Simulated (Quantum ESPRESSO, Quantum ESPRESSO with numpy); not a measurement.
# Band extrema and thermoelectric coefficients of ZnS (3C polytype, cell built by hand), part 5 of 5

How do electrons and holes move in ZnS (3C polytype, cell built by hand)? Find the band edges, their curvature and the transport coefficients against doping.

Quantum ESPRESSO 7.5; DFT PBEsol, scalar-relativistic, plane waves, GBRV ultrasoft pseudopotentials.

So far, gap on the ground-state mesh (eV): step 2 (a first look on a coarse mesh) 1.96; step 3 (relaxing the structure) 2.09. The relaxed cell has a = 5.351 Å (conventional setting).

### Step 7. Curvature at the band edges

The curvature is taken from levels at small steps around each extremum, in 13 directions and at two step lengths.

Contents of bands.in:

```
&control
  verbosity = 'high'
   calculation = 'bands'
   prefix = 'x'
   outdir = './tmp'
   pseudo_dir = './pseudo'
/
&system
  nbnd = 21
   ibrav = 0
   nat = 2
   ntyp = 2
   ecutwfc = 45.0
   ecutrho = 270.0
   occupations = 'fixed'
/
&electrons
  diago_full_acc = .true.
  diago_thr_init = 1.0d-9
   conv_thr = 1.0d-12
   mixing_beta = 0.7
   electron_maxstep = 100
/
ATOMIC_SPECIES
 Zn     65.3800  Zn.upf
 S      32.0600  S.upf
CELL_PARAMETERS angstrom
     0.000000000    2.675377922    2.675377922
     2.675377922    0.000000000    2.675377922
     2.675377922    2.675377922    0.000000000
ATOMIC_POSITIONS crystal
 Zn     0.000000000   0.000000000   0.000000000
 S      0.750000000   0.750000000   0.750000000
K_POINTS crystal
 106
   0.000000000  0.000000000  0.000000000 1
   0.000000000  0.003406397  0.003406397 1
   0.003406397  0.000000000  0.003406397 1
   0.003406397  0.003406397  0.000000000 1
   0.002408686  0.002408686  0.004817373 1
  -0.002408686  0.002408686  0.000000000 1
   0.002408686  0.004817373  0.002408686 1
  -0.002408686  0.000000000  0.002408686 1
      [... 98 more points cut here ...]
```

On the command line:

```console
$ OMP_NUM_THREADS=1 mpirun -n 4 pw.x -nk 4 -in bands.in > bands.out
```

What it wrote:

```text
[banner, memory and clock lines left out]
Program PWSCF v.7.5

     Atomic positions and unit cell read from directory:
     ./tmp/x.save/

     Message from routine setup:
     using ibrav=0 with symmetry is DISCOURAGED, use correct ibrav instead

     G-vector sticks info

     bravais-lattice index     =            0
     lattice parameter (alat)  =       7.1499  a.u.
     unit-cell volume          =     258.4533 (a.u.)^3
     number of atoms/cell      =            2
     number of atomic types    =            2
     number of electrons       =        26.00
     number of Kohn-Sham states=           21
     kinetic-energy cutoff     =      45.0000  Ry
     charge density cutoff     =     270.0000  Ry
     Exchange-correlation= SLA  PW   PSX  PSC
                           (   1   4  10   8   0   0   0)

     celldm(1)=   7.149884  celldm(2)=   0.000000  celldm(3)=   0.000000
     celldm(4)=   0.000000  celldm(5)=   0.000000  celldm(6)=   0.000000

     crystal axes: (cart. coord. in units of alat)
               a(1) = (   0.000000   0.707107   0.707107 )
               a(2) = (   0.707107   0.000000   0.707107 )
               a(3) = (   0.707107   0.707107   0.000000 )

     reciprocal axes: (cart. coord. in units 2 pi/alat)
               b(1) = ( -0.707107  0.707107  0.707107 )
               b(2) = (  0.707107 -0.707107  0.707107 )
               b(3) = (  0.707107  0.707107 -0.707107 )

     PseudoPot. # 1 for Zn read from file:
     ./pseudo/Zn.upf
     Pseudo is Ultrasoft, Zval = 20.0
     Using radial grid of  943 points,  6 beta functions with:
                l(1) =   0
                l(2) =   0
                l(3) =   1
                l(4) =   1
                l(5) =   2
                l(6) =   2
     Q(r) pseudized with  8 coefficients,  rinner =    1.100   1.100   1.100
                                                       1.100   1.100

     PseudoPot. # 2 for S  read from file:
     ./pseudo/S.upf
     Pseudo is Ultrasoft + core correction, Zval =  6.0
     Using radial grid of  907 points,  6 beta functions with:
                l(1) =   0
                l(2) =   0
                l(3) =   1
                l(4) =   1
                l(5) =   2
                l(6) =   2
     Q(r) pseudized with  8 coefficients,  rinner =    1.300   1.300   1.300
                                                       1.300   1.300

     atomic species   valence    mass     pseudopotential
     Zn               20.00    65.38000     Zn( 1.00)
     S                 6.00    32.06000     S ( 1.00)

     24 Sym. Ops. (no inversion) found

   Cartesian axes

     site n.     atom                  positions (alat units)
         1        Zn     tau(   1) = (   0.0000000   0.0000000   0.0000000  )
         2        S      tau(   2) = (   1.0606602   1.0606602   1.0606602  )

   Crystallographic axes

     site n.     atom                  positions (cryst. coord.)
         1        Zn     tau(   1) = (  0.0000000  0.0000000  0.0000000  )
         2        S      tau(   2) = (  0.7500000  0.7500000  0.7500000  )

     number of k points=   106
                       cart. coord. in units 2pi/alat
        k(    1) = (   0.0000000   0.0000000   0.0000000), wk =   0.0188679
        k(    2) = (   0.0048174   0.0000000  -0.0000000), wk =   0.0188679
        k(    3) = (   0.0000000   0.0048174  -0.0000000), wk =   0.0188679
        k(    4) = (   0.0000000   0.0000000   0.0048174), wk =   0.0188679
        k(    5) = (   0.0034064   0.0034064  -0.0000000), wk =   0.0188679
        k(    6) = (   0.0034064  -0.0034064   0.0000000), wk =   0.0188679
        [...]

                       cryst. coord.
        k(    1) = (   0.0000000   0.0000000   0.0000000), wk =   0.0188679
        k(    2) = (   0.0000000   0.0034064   0.0034064), wk =   0.0188679
        k(    3) = (   0.0034064   0.0000000   0.0034064), wk =   0.0188679
        k(    4) = (   0.0034064   0.0034064   0.0000000), wk =   0.0188679
        k(    5) = (   0.0024087   0.0024087   0.0048174), wk =   0.0188679
        k(    6) = (  -0.0024087   0.0024087   0.0000000), wk =   0.0188679
        [...]

     Dense  grid:    19579 G-vectors     FFT dimensions: (  40,  40,  40)

     Smooth grid:    10489 G-vectors     FFT dimensions: (  32,  32,  32)

     Dynamical RAM for                 wfc:       0.42 MB

     Dynamical RAM for     wfc (w. buffer):       0.42 MB

     Dynamical RAM for           str. fact:       0.60 MB

     Dynamical RAM for           local pot:       0.00 MB

     Dynamical RAM for          nlocal pot:       0.72 MB

     Dynamical RAM for                qrad:       2.64 MB

     Dynamical RAM for          rho,v,vnew:       2.36 MB

     Dynamical RAM for           G-vectors:       1.20 MB

     Dynamical RAM for          h,s,v(r/c):       0.08 MB

     Dynamical RAM for          <psi|beta>:       0.01 MB

     Dynamical RAM for                 psi:       0.84 MB

     Dynamical RAM for                hpsi:       0.84 MB

     Dynamical RAM for                spsi:       0.84 MB

     Dynamical RAM for      wfcinit/wfcrot:       0.85 MB

     Dynamical RAM for           addusdens:      14.19 MB

     The potential is recalculated from file :
     ./tmp/x.save/charge-density

     Starting wfcs are   17 randomized atomic wfcs +    4 random wfcs

     Band Structure Calculation
     Davidson diagonalization with overlap

     Computing kpt #:     1  of    27 on this pool

     Computing kpt #:     2  of    27 on this pool

     Computing kpt #:     3  of    27 on this pool

     Computing kpt #:     4  of    27 on this pool

     Computing kpt #:     5  of    27 on this pool

     Computing kpt #:     6  of    27 on this pool

     Computing kpt #:     7  of    27 on this pool

     Computing kpt #:     8  of    27 on this pool

     Computing kpt #:     9  of    27 on this pool

     Computing kpt #:    10  of    27 on this pool

     Computing kpt #:    11  of    27 on this pool

     Computing kpt #:    12  of    27 on this pool

     Computing kpt #:    13  of    27 on this pool

     Computing kpt #:    14  of    27 on this pool

     Computing kpt #:    15  of    27 on this pool

     Computing kpt #:    16  of    27 on this pool

[...]
Computing kpt #:    20  of    27 on this pool

     Computing kpt #:    21  of    27 on this pool

     Computing kpt #:    22  of    27 on this pool

     Computing kpt #:    23  of    27 on this pool

     Computing kpt #:    24  of    27 on this pool

     Computing kpt #:    25  of    27 on this pool

     Computing kpt #:    26  of    27 on this pool

     Computing kpt #:    27  of    27 on this pool

     ethr =  1.00E-09,  avg # of iterations = 39.1

     End of band structure calculation

          k = 0.0000 0.0000 0.0000 (  1363 PWs)   bands (ev):

  -117.5881 -71.9172 -71.9172 -71.9172  -6.2977   0.5772   0.5772   0.5772
     1.1137   1.1137   7.0738   7.0738   7.0738   9.1687  13.3220  13.3220
    13.3220  18.6759  18.6759  18.8872  21.5262

          k = 0.0048 0.0000-0.0000 (  1363 PWs)   bands (ev):

  -117.5881 -71.9172 -71.9172 -71.9172  -6.2976   0.5771   0.5772   0.5772
     1.1137   1.1137   7.0724   7.0734   7.0734   9.1702  13.3213  13.3226
    13.3226  18.6738  18.6761  18.8883  21.5267

          k = 0.0000 0.0048-0.0000 (  1363 PWs)   bands (ev):

  -117.5881 -71.9172 -71.9172 -71.9172  -6.2976   0.5771   0.5772   0.5772
     1.1137   1.1137   7.0724   7.0734   7.0734   9.1702  13.3213  13.3226
    13.3226  18.6738  18.6761  18.8883  21.5267

          k = 0.0000 0.0000 0.0048 (  1363 PWs)   bands (ev):

  -117.5881 -71.9172 -71.9172 -71.9172  -6.2976   0.5771   0.5772   0.5772
     1.1137   1.1137   7.0724   7.0734   7.0734   9.1702  13.3213  13.3226
    13.3226  18.6738  18.6761  18.8883  21.5267

     [... levels at further points cut ...]
          k = 0.0104-0.0104-0.0104 (  1363 PWs)   bands (ev):

  -117.5881 -71.9172 -71.9172 -71.9172  -6.2959   0.5771   0.5775   0.5775
     1.1137   1.1137   7.0496   7.0714   7.0714   9.1890  13.3189  13.3263
    13.3263  18.6623  18.6623  18.9026  21.5072

     XML data file, pseudopotentials, collected wavefunctions
```

Wall time 12 s (4 MPI ranks of Intel Xeon at 2.70GHz, shared host); peak memory 0.08 GiB; 45 s of CPU time.

Numbers from this step:

```yaml
gap: 2.095 eV
least_direct_gap_at_the_extrema: 2.095 eV
```

Principal masses from central differences at 0.008 and 0.03 1/Å; none where several bands meet, where no mass tensor could be fitted or where the gap at the point is too small for a parabola; 0.04 and 0.08 1/Å away from Γ, extrapolated to zero step, since the plane-wave count jumps with k. Band extrema:

```tsv
band	point	k1	k2	k3	valleys in the zone	degeneracy	E - E_VBM (eV)	direct gap there (eV)	m1 (m_e)	m2 (m_e)	m3 (m_e)	DOS mass of one valley (m_e)	conductivity mass (m_e)	non-parabolicity (1/eV)
conduction	Γ	0	0	0	1	1	2.095	2.095	0.167	0.167	0.167	0.167	0.167	-
valence	Γ	0	0	0	1	3	0	2.095	-	-	-	-	-	-
```

Cartesian directions of the cell. Directional masses, by row:

```tsv
band	point	branch from the edge	offset from the edge (eV)	m along 100 (m_e)	m along 010 (m_e)	m along 001 (m_e)	m along 110 (m_e)	m along 101 (m_e)	m along 011 (m_e)	m along 111 (m_e)
conduction	Γ	1	0	0.167	0.167	0.167	0.167	0.167	0.167	0.167
valence	Γ	1	0	0.658	0.658	0.658	3.41	3.41	3.41	1.42
valence	Γ	2	0	0.658	0.658	0.658	0.657	0.657	0.657	1.42
valence	Γ	3	0	0.182	0.182	0.182	0.149	0.149	0.149	0.14
```

Band alignment, in eV, zero at the valence-band maximum:

```tsv
	energy (eV)
conduction Γ	2.10
valence Γ	0.00
valence Γ	0.00
valence Γ	0.00
```

The refined gap is 2.095 eV, within a few meV of the value on the ground-state mesh. The valence top is threefold here, which spin–orbit coupling would split.

### Step 8. Transport from the interpolated bands

The bands are interpolated by star functions and summed on a fine mesh. With rigid bands and one relaxation time τ, the Seebeck coefficient is free of τ and the conductivities scale with it.

This step: DFT PBEsol, scalar-relativistic, plane waves, GBRV ultrasoft pseudopotentials (Quantum ESPRESSO with numpy post-processing).

This step gave:

- hole density-of-states mass at 300 K: 2 m_e, all valleys
- electron density-of-states mass at 300 K: 0.172 m_e, all valleys; rough where light
- gap used: 2.095 eV

Rigid bands, constant relaxation time; rows that the mesh does not resolve are left out; x, y and z agree. Transport, by row, the first 40 of 44 rows:

```tsv
T (K)	doping (cm^-3, + holes)	mu - E_VBM (eV)	S x (uV/K)	sigma/tau x (1/(Ω m s))	kappa_e/tau x (W/(m K s))	S² sigma/tau x (W/(m K² s))	R_H, B along z (cm³/C)	Lorenz number (1e-8 V²/K²)	conductivity mass (m_e)	minority/majority carriers	mean S with tau ~ 1/DOS (uV/K)
300	-1.00e21	3.213	-24.5	5.88e19	4.76e14	3.54e10	-0.0054	2.7	0.48	7.50e-56	43.3
300	-3.00e20	2.77	-15	2.60e19	1.90e14	5.86e9	-0.0203	2.43	0.325	6.90e-48	-0.5
300	-1.00e20	2.474	-27.4	1.13e19	8.15e13	8.52e9	-0.0621	2.4	0.249	2.00e-42	-14.6
300	-3.00e19	2.28	-55.3	4.09e18	2.81e13	1.25e10	-0.208	2.29	0.206	1.20e-38	-27.3
300	-1.00e18	2.085	-270.4	1.56e17	8.76e11	1.14e10	-6.23	1.87	0.18	6.80e-34	-223.2
300	-1.00e17	2.021	-465	1.57e16	8.62e10	3.39e9	-62.4	1.83	0.18	8.00e-32	-414.2
300	1.00e17	0.1697	799.6	3.84e15	2.14e10	2.46e9	66	1.86	0.734	8.20e-32	742.5
300	1.00e18	0.11	601.3	3.84e16	2.14e11	1.39e10	6.6	1.86	0.734	8.10e-34	544.4
300	3.00e18	0.0814	506.8	1.15e17	6.43e11	2.96e10	2.2	1.86	0.733	8.90e-35	450.3
300	1.00e19	0.0495	403.8	3.85e17	2.15e12	6.28e10	0.656	1.86	0.732	7.80e-36	348.5
300	3.00e19	0.0188	311	1.16e18	6.46e12	1.12e11	0.216	1.86	0.729	7.90e-37	259.3
300	1.00e20	-0.0198	212.7	3.91e18	2.19e13	1.77e11	0.0627	1.86	0.72	5.40e-38	171.4
300	3.00e20	-0.0681	129	1.19e19	7.00e13	1.98e11	0.0198	1.96	0.711	2.70e-39	101.1
300	1.00e21	-0.1638	61.5	3.80e19	2.60e14	1.44e11	0.00566	2.28	0.741	2.00e-41	39.1
600	-3.00e20	2.764	-31.5	2.57e19	3.71e14	2.56e10	-0.0204	2.4	0.328	4.50e-24	-3.7
600	-1.00e20	2.465	-55.3	1.11e19	1.54e14	3.40e10	-0.0625	2.3	0.253	4.30e-21	-23.1
600	-3.00e19	2.266	-105.4	3.94e18	4.99e13	4.38e10	-0.209	2.11	0.214	6.70e-19	-60.8
600	-1.00e19	2.157	-175.7	1.41e18	1.65e13	4.35e10	-0.627	1.95	0.2	1.70e-17	-126.6
600	-3.00e18	2.074	-269	4.35e17	4.85e12	3.14e10	-2.09	1.86	0.195	2.80e-16	-217.2
600	-1.00e18	2.011	-360.5	1.46e17	1.61e12	1.90e10	-6.27	1.83	0.193	2.80e-15	-307.5
600	-1.00e17	1.889	-557.4	1.47e16	1.60e11	4.56e9	-62.7	1.82	0.192	3.00e-13	-503.8
600	1.00e17	0.3976	883.2	3.86e15	4.09e10	3.01e9	59.9	1.77	0.729	3.00e-13	838.2
600	1.00e18	0.2785	684.8	3.86e16	4.09e11	1.81e10	5.99	1.77	0.729	3.00e-15	639.8
600	3.00e18	0.2215	590.2	1.16e17	1.23e12	4.04e10	1.99	1.77	0.729	3.30e-16	545.3
600	1.00e19	0.1587	486.6	3.86e17	4.10e12	9.15e10	0.598	1.77	0.729	2.90e-17	442
600	3.00e19	0.1004	392.4	1.16e18	1.24e13	1.79e11	0.199	1.78	0.729	3.20e-18	348.5
600	1.00e20	0.0329	290.4	3.86e18	4.17e13	3.26e11	0.0591	1.8	0.729	2.60e-19	248.6
600	3.00e20	-0.0388	200.6	1.15e19	1.30e14	4.65e11	0.0193	1.87	0.732	2.10e-20	162.5
600	1.00e21	-0.1508	115.1	3.74e19	4.67e14	4.95e11	0.00556	2.08	0.754	7.40e-22	81.5
900	-3.00e20	2.752	-49.1	2.54e19	5.59e14	6.11e10	-0.0205	2.45	0.333	5.40e-16	-6.2
900	-1.00e20	2.45	-82	1.08e19	2.15e14	7.27e10	-0.0629	2.21	0.261	7.90e-14	-36.2
900	-3.00e19	2.241	-146.5	3.76e18	6.78e13	8.07e10	-0.211	2	0.225	3.90e-12	-92.9
900	-1.00e19	2.114	-225.6	1.33e18	2.25e13	6.75e10	-0.632	1.89	0.212	6.00e-11	-169.2
900	-3.00e18	2.005	-323.2	4.07e17	6.73e12	4.25e10	-2.11	1.84	0.208	8.20e-10	-265.5
900	-1.00e18	1.915	-416	1.36e17	2.24e12	2.36e10	-6.32	1.82	0.206	7.90e-9	-357.9
900	-1.00e17	1.734	-613.6	1.37e16	2.23e11	5.16e9	-63.2	1.81	0.206	8.10e-7	-555.2
900	1.00e17	0.6463	933.9	3.78e15	6.10e10	3.29e9	57.3	1.8	0.746	8.10e-7	887.7
900	1.00e18	0.4676	735.5	3.78e16	6.10e11	2.04e10	5.73	1.79	0.746	8.10e-9	689.6
900	3.00e18	0.3823	640.8	1.13e17	1.83e12	4.65e10	1.91	1.79	0.746	9.00e-10	595
900	1.00e19	0.2885	537.2	3.78e17	6.10e12	1.09e11	0.573	1.8	0.746	8.00e-11	491.5
```

Mean of the diagonal. Table of Seebeck coefficient by p-type doping:

```tsv
p-type doping (cm^-3)	300 K (μV/K)	600 K (μV/K)	900 K (μV/K)
1.0e17	800	883	934
1.0e18	601	685	736
3.0e18	507	590	641
1.0e19	404	487	537
3.0e19	311	392	443
1.0e20	213	290	340
3.0e20	129	201	249
1.0e21	61.5	115	156
```

Table of density of states by energy, zero at the valence-band maximum; read off at these points:

energy (eV), density of states (states/eV/cell) and a bar:
```
    -1.40       1.67 ############################
    -1.20       1.66 ############################
    -1.00       1.58 ##########################
    -0.96       1.81 ##############################
    -0.80       1.16 ###################
    -0.60       0.84 ##############
    -0.40       0.60 ##########
    -0.20       0.38 ######
     0.00       0.02 
     0.20       0.00 
     0.40       0.00 
     0.60       0.00 
     0.80       0.00 
     1.00       0.00 
     1.20       0.00 
     1.40       0.00 
     1.60       0.00 
     1.80       0.00 
     2.00       0.00 
     2.20       0.01 
     2.40       0.02 
     2.60       0.03 
     2.80       0.04 #
     3.00       0.05 #
     3.20       0.14 ##
     3.40       0.48 ########
     3.56       0.72 ############
```

Settings: bands on 18×18×18 points, 1247 star functions (5 a point), sums on 108×108×108; no shift of the gap.

The thermal density-of-states mass of electrons, 0.17 mₑ, agrees with 0.17 mₑ from the curvature and the valley count.

### Step 9. Summary of results

| Property | Result |
| --- | --- |
| gap | 2.095 eV, direct |
| valence-band maximum | Γ |
| conduction-band minimum | Γ |
| electron masses (mₑ) | 0.167, 0.167, 0.167 |
| hole masses along [100], from the top branch down (mₑ) | 0.658, 0.658, 0.182 |
| hole masses along [111], from the top branch down (mₑ) | 1.42, 1.42, 0.14 |
| Seebeck coefficient at 300 K, p-type 1e19 cm⁻³ (x, y, z) | 404, 404, 404 µV/K |

In words: ZnS (3C polytype, cell built by hand) has a direct gap of 2.09 eV at this level, from Γ to Γ, with conductivity masses of 0.17 mₑ (from the curvature) for electrons and 0.73 mₑ (thermal average) for holes. The conduction valley is nearly isotropic. The valence top is 3-fold degenerate, so holes have several branches whose masses depend on direction. At 1e20 cm⁻³ and 300 K the power factor over τ is larger for holes, by a factor of 21; equal relaxation times are assumed, which favours heavy bands. In a two-band k·p picture mₑ/m* = 1 + E_P/E_g, which gives a Kane energy of 10 eV: the mass scales with the gap, so a level that opens the gap makes the electrons heavier. Between 1e17 and 1e18 cm⁻³ the Seebeck coefficient of holes falls by 198 µV/K, the (k/e) ln 10 = 198 µV/K a decade of a non-degenerate gas. Semilocal functionals usually give gaps that are too small, and light masses that are too light along with them. Without spin–orbit coupling the valence top is threefold; the coupling would split off one band and change the heavy-hole masses. The cell was built by hand with ideal stacking and relaxed free-standing, without a substrate.

Comparison with the measured values:

```
                  quantity  measured  PBEsol GBRV ultrasoft, Quantum ESPRESSO
    lattice constant a (Å)     5.411                           5.351 (-1.1 %)
band gap (direct gap) (eV)      3.85                          2.09 (-1.76 eV)
```

Measured values from pmc:11595366 (2024) and arxiv:0911.5022 (2009).

Verdict: The lattice constant a is off by -1.1 %: fair agreement. The band gap is off by -1.76 eV: a clear miss. Local and semilocal functionals usually give gaps below the measured ones. Zero-point and thermal motion shift the measured gap. The grades are ours: good and fair within 0.7 and 1.5 % for the lattice constant a. Zero-point motion and thermal expansion are not in the computed lattice constants.

[Launcher and loader lines and one remark on files are left out of these logs.]

[Logs are printed without paths, hosts, clocks, repeated set-up lines and the standing remarks that a program may print on its own settings, such as how far it seeks lower states.]

[Hosts, paths, dates, database ids (printed as entryN), source tags and the programs' standing remarks are cut or masked in the printed files.]
